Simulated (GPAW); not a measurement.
TiO2 (Rutile), treated twice.

Symmetry: P4_2/mnm, No. 136, tetragonal system. The conventional cell has a = 4.592 Å, b = 4.592 Å, c = 2.957 Å, α = 90.00°, β = 90.00°, γ = 90.00°. Nearest to Ti lie 6 O at 1.95 to 1.98 Å. Nearest to O lie 3 Ti at 1.95 to 1.98 Å. Farther neighbours and most contacts between anions are not listed.

```
Ti O
1.0
     4.59220    0.00000    0.00000
     0.00000    4.59220    0.00000
     0.00000    0.00000    2.95740
Ti O
2 4
Direct
  0.00000 0.00000 0.00000
  0.50000 0.50000 0.50000
  0.30496 0.30496 0.00000
  0.19504 0.80496 0.50000
  0.69504 0.69504 0.00000
  0.80496 0.19504 0.50000
```

The cell and positions come from the Crystallography Open Database and are kept as given unless a step says otherwise.

The first (GPAW, G0W0 on LDA, PAW, 4×4×6 mesh, 186 bands, screening to 120 eV, Godby-Needs plasmon pole) moved the gap on the mesh from 1.82 eV to 3.70 eV.

Question: What gap does the second give (GPAW, one-shot HSE06 on LDA, PAW, 4×4×6 mesh, static)?

4.51 eV, that is +0.81 eV from the first. A hybrid holds a fixed share of exchange, and no screening is computed.

Measured cost of this study's runs, whether or not they are used above (GPAW, TiO2, 6 atoms, cutoff 600 eV), all on 4 MPI ranks of AMD EPYC 9R14 (Zen 4), shared host:

| run | level | k-mesh | bands | screening cutoff | frequencies | wall time |
| --- | --- | --- | --- | --- | --- | --- |
| SCF | LDA | 6×6×8 | – | – | – | 20 s |
| states at fixed density | LDA | 4×4×6 | 410 | – | – | 42 s |
| G0W0 | LDA | 4×4×6 | 186 | 120 eV | plasmon pole | 4.6 min |
| hybrid levels | HSE06 on LDA | 4×4×6 | – | – | – | 4.6 s |

Each time is that of one step. Some steps read the files of earlier runs, which need not all be listed here.

[Paths, hosts, dates, memory and timing lines, banners, echoed tables and standing remarks are left out of the program output.]

[Logs are printed without paths, hosts, clocks, repeated set-up lines and the standing remarks that a program may print on its own settings, such as how far it seeks lower states.]

[Runs of the session that timed out or met a known fault of the program may be left out.]

[Hosts, paths, dates, database ids (printed as entryN), source tags and the programs' standing remarks are cut or masked in the printed files.]
